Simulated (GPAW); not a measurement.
# Optical spectrum of PbF2 (Fluorocronite), level by level, part 2 of 2

Aim: to see which settings the spectrum of PbF2 (Fluorocronite) depends on, and what each costs. The cell comes from an older database entry, whose edges can differ from later determinations, mostly by under a per cent.

GPAW 26.7.0; DFT, LDA, plane-wave PAW (GPAW data sets), scalar-relativistic, RPA, optical limit.

So far, electronic dielectric constant ε∞, mean over x, y and z (by symmetry where fewer were run): step 4 (dielectric function, RPA) 3.36.

The database entry behind the starting cell differs from later determinations by our own check (0.1 to 0.3 % short, probably kX units), so it need not match the best structure at ambient conditions.

## 8. Long-range kernel, α = 0.35 with scissors of 0.5 eV

A model kernel that shifts strength to the edge, as excitons do.

This step: DFT, LDA, plane-wave PAW (GPAW data sets), scalar-relativistic, linear-response TDDFT with the long-range kernel, α = 0.35, optical limit (GPAW 26.7.0).

df.py reads:

```python
from gpaw.response.df import DielectricFunction

df = DielectricFunction('full.gpw', frequencies={'type': 'nonlinear', 'domega0': 0.03, 'omega2': 8},
                        ecut=30,
                        eta=0.15,
                        nbands=41,
                        eshift=0.5,
                        txt='df.txt')
for direction in ['x']:
    df.get_dielectric_function(xc='LR0.35', direction=direction, filename=f'df_{direction}.csv')
```

Launch:

```
OMP_NUM_THREADS=1 python df.py
```

The log of the run:

```text
Using integrator: PointIntegrator
NonLinearFrequencyDescriptor(from 0.000 to 60.499 eV, 489 points)
Nonperiodic BCs:  [False False False]
Using integrator: PointIntegrator
NonLinearFrequencyDescriptor(from 0.000 to 60.499 eV, 489 points)
Nonperiodic BCs:  [False False False]

Calculating chi0 body with:
    Ground state adapter containing:
    Number of spins: 1
    Number of kpoints: 4096
    Number of irreducible kpoints: 145
    Number of completely occupied states: 14
    Number of partially occupied states: 14

    Linear response parametrization:
    q_c: [0.0, 0.0, 0.0]
[...]
Calculating chi0 optical extensions with:
    Ground state adapter containing:
    Number of spins: 1
    Number of kpoints: 4096
    Number of irreducible kpoints: 145
    Number of completely occupied states: 14
    Number of partially occupied states: 14

    Linear response parametrization:
    Number of frequency points: 489
    Planewave cutoff: 30.0
    Number of bands: 41
    Number of planewaves: 15
    Broadening (eta): 0.15
Integrating chi0 head and wings.

Symmetries of q_c:
    Direct symmetries (Uq -> q): 48
    Indirect symmetries (TUq -> q): 0
In total 48 allowed symmetries.

145 groups of equivalent kpoints. 96.4599609375% reduction.

Integral kind: spectral function wings
```

Run time: 35 s. Hardware: 1 thread of Arm Neoverse V1, shared host; peak memory 0.24 GiB.

Numbers from this step:

| Quantity | Value |
| --- | --- |
| electronic dielectric constant ε∞, mean over x, y and z (by symmetry where fewer were run) | 3.382 |
| main peak of Im epsilon, first axis | 8.316 eV |

The Im ε has structure finer than the step of the table below, so its rows give means over 0.5 eV, whole bins alone (the curve runs from 0 to 19.9 eV). Peaks (eV: height): base run 5.37: 3.96, 6.87: 4.58, 7.85: 6.10, 9.28: 3.95, 14.31: 1.66, 16.85: 1.40; long-range kernel, α = 0.35 with scissors of 0.5 eV 5.82: 4.87, 7.38: 5.07, 8.33: 6.20, 9.75: 3.85, 14.77: 1.62, 17.39: 1.41.

The runs together. Table of Im ε by photon energy; means over each step:

```csv
photon energy (eV),base run,"long-range kernel, α = 0.35 with scissors of 0.5 eV"
0.5,0.00633,0.00578
1.0,0.0132,0.0120
1.5,0.0211,0.0190
2.0,0.0312,0.0277
2.5,0.0451,0.0390
3.0,0.0663,0.0552
3.5,0.105,0.0807
4.0,0.203,0.128
4.5,0.689,0.254
5.0,2.44,0.912
5.5,3.56,3.28
6.0,2.81,4.21
6.5,3.59,3.30
7.0,4.18,4.21
7.5,3.88,4.53
8.0,5.03,4.30
8.5,2.37,4.81
9.0,2.85,2.26
9.5,3.31,2.90
10.0,1.94,3.08
10.5,1.37,1.79
11.0,1.29,1.29
11.5,0.899,1.23
12.0,0.669,0.868
12.5,0.713,0.656
13.0,0.891,0.716
13.5,0.860,0.899
14.0,1.06,0.871
14.5,1.08,1.10
15.0,0.475,1.04
15.5,0.581,0.470
16.0,0.951,0.594
16.5,1.27,0.978
17.0,1.35,1.30
17.5,1.30,1.36
18.0,1.26,1.29
18.5,1.31,1.25
19.0,1.37,1.29
19.5,1.19,1.35
```

ε∞ goes from 3.36 to 3.38 and the main peak goes from 7.87 to 8.32 eV, at about the same cost with the bands' step included (this step alone took 35 s, against 36 s). Kernel and scissors change together here, so their effects are mixed.

## 9. Local-field cutoff, 130 eV

Local fields come from the short-wavelength part of the response; the cutoff sets how many plane waves describe it.

This step: DFT, LDA, plane-wave PAW (GPAW data sets), scalar-relativistic, RPA, optical limit (GPAW 26.7.0).

df.py reads:

```python
from gpaw.response.df import DielectricFunction

df = DielectricFunction('full.gpw', frequencies={'type': 'nonlinear', 'domega0': 0.03, 'omega2': 8},
                        ecut=130,
                        eta=0.15,
                        nbands=41,
                        txt='df.txt')
for direction in ['x']:
    df.get_dielectric_function(xc='RPA', direction=direction, filename=f'df_{direction}.csv')
```

Launch:

```
OMP_NUM_THREADS=1 python df.py
```

The log of the run:

```text
Using integrator: PointIntegrator
NonLinearFrequencyDescriptor(from 0.000 to 60.499 eV, 489 points)
Nonperiodic BCs:  [False False False]
Using integrator: PointIntegrator
NonLinearFrequencyDescriptor(from 0.000 to 60.499 eV, 489 points)
Nonperiodic BCs:  [False False False]

Calculating chi0 body with:
    Ground state adapter containing:
    Number of spins: 1
    Number of kpoints: 4096
    Number of irreducible kpoints: 145
    Number of completely occupied states: 14
    Number of partially occupied states: 14

    Linear response parametrization:
    q_c: [0.0, 0.0, 0.0]
[...]
Calculating chi0 optical extensions with:
    Ground state adapter containing:
    Number of spins: 1
    Number of kpoints: 4096
    Number of irreducible kpoints: 145
    Number of completely occupied states: 14
    Number of partially occupied states: 14

    Linear response parametrization:
    Number of frequency points: 489
    Planewave cutoff: 130.0
    Number of bands: 41
    Number of planewaves: 169
    Broadening (eta): 0.15
Integrating chi0 head and wings.

Symmetries of q_c:
    Direct symmetries (Uq -> q): 48
    Indirect symmetries (TUq -> q): 0
In total 48 allowed symmetries.

145 groups of equivalent kpoints. 96.4599609375% reduction.

Integral kind: spectral function wings
```

It took 48 s on 1 thread; peak memory 0.86 GiB.

This step gave:

| Quantity | Value |
| --- | --- |
| electronic dielectric constant ε∞, mean over x, y and z (by symmetry where fewer were run) | 3.263 |
| main peak of Im epsilon, first axis | 7.914 eV |

The Im ε has structure finer than the step of the table below, so its rows give means over 0.5 eV, whole bins alone (the curve runs from 0 to 19.9 eV). Peaks (eV: height): base run 5.37: 3.96, 6.87: 4.58, 7.85: 6.10, 9.28: 3.95, 14.31: 1.66, 16.85: 1.40; local-field cutoff, 130 eV 5.42: 3.65, 6.93: 4.56, 7.91: 6.03, 9.35: 3.88, 14.40: 1.45, 19.21: 1.34.

The runs together. Table of Im ε by photon energy; means over each step:

```csv
photon energy (eV),base run,"local-field cutoff, 130 eV"
0.5,0.00633,0.00596
1.0,0.0132,0.0124
1.5,0.0211,0.0199
2.0,0.0312,0.0293
2.5,0.0451,0.0422
3.0,0.0663,0.0619
3.5,0.105,0.0970
4.0,0.203,0.186
4.5,0.689,0.620
5.0,2.44,2.16
5.5,3.56,3.32
6.0,2.81,2.63
6.5,3.59,3.37
7.0,4.18,4.20
7.5,3.88,3.63
8.0,5.03,5.05
8.5,2.37,2.42
9.0,2.85,2.77
9.5,3.31,3.36
10.0,1.94,1.96
10.5,1.37,1.36
11.0,1.29,1.22
11.5,0.899,0.848
12.0,0.669,0.633
12.5,0.713,0.666
13.0,0.891,0.814
13.5,0.860,0.767
14.0,1.06,0.870
14.5,1.08,1.05
15.0,0.475,0.450
15.5,0.581,0.514
16.0,0.951,0.826
16.5,1.27,1.11
17.0,1.35,1.22
17.5,1.30,1.19
18.0,1.26,1.16
18.5,1.31,1.22
19.0,1.37,1.32
19.5,1.19,1.20
```

ε∞ goes from 3.36 to 3.26 and the main peak goes from 7.87 to 7.91 eV, at about the same cost with the bands' step included (this step alone took 48 s, against 36 s).

## 10. Runs side by side

Missteps, static runs and runs along another axis are left out of this table.

Times include the step that made the bands; memory is that of the last step alone.

Times are for 1 thread of Arm Neoverse V1, shared host. Results by setting:

```csv
no.,run,"electronic dielectric constant ε∞, mean over x, y and z (by symmetry where fewer were run)","main peak of Im epsilon, first axis (eV)",time,memory (GiB)
1,"dielectric function, RPA",3.36,7.872,5.2 min,0.24
2,tetrahedron sum,3.362,7.864,5.2 min,0.25
3,scissors of 1.5 eV,3.011,9.373,5.1 min,0.24
4,"long-range kernel, α = 0.35 with scissors of 0.5 eV",3.382,8.316,5.1 min,0.24
5,"local-field cutoff, 130 eV",3.263,7.914,5.4 min,0.86
```

## 11. Outcome

* electronic dielectric constant ε∞, mean over x, y and z (by symmetry where fewer were run) (RPA): 3.36
* main peak of Im epsilon, first axis: 7.87 eV

What this shows: ε∞, missteps apart, moves most in “scissors of 1.5 eV” (-10 %) and “local-field cutoff, 130 eV” (-3 %). It changes by under 1 % in “long-range kernel, α = 0.35 with scissors of 0.5 eV” and “tetrahedron sum”. On the mesh the gap is 4.19 eV and the least direct gap 4.36 eV, so on this mesh the band edges lie at different points. Across the runs of step 10 the electronic dielectric constant ε∞, mean over x, y and z (by symmetry where fewer were run) runs from 3.01 (scissors of 1.5 eV) to 3.38 (long-range kernel, α = 0.35 with scissors of 0.5 eV). In the base spectrum excitons and phonon-assisted transitions are missing; LDA gaps are as a rule too small, which pulls the onset down and ε∞ up, while the missing spin-orbit coupling works the other way with such heavy atoms. Long-range and bootstrap kernels model the attraction of electron and hole only roughly. Spin-orbit coupling is left out although heavy atoms are present. The sum runs over mesh points, so small or evenly spaced maxima can still be ripples of the mesh. In this version of GPAW the matrix elements of the optical limit are incomplete, which can lower ε − 1 by up to a tenth where first-row anions or d states rule, and shift it by more in d metals.

[Machine, clock and banner lines and Python warnings are left out of the logs.]

[Logs are printed without paths, hosts, clocks, repeated set-up lines and the standing remarks that a program may print on its own settings, such as how far it seeks lower states.]

[Hosts, paths, dates, database ids (printed as entryN), source tags and the programs' standing remarks are cut or masked in the printed files.]
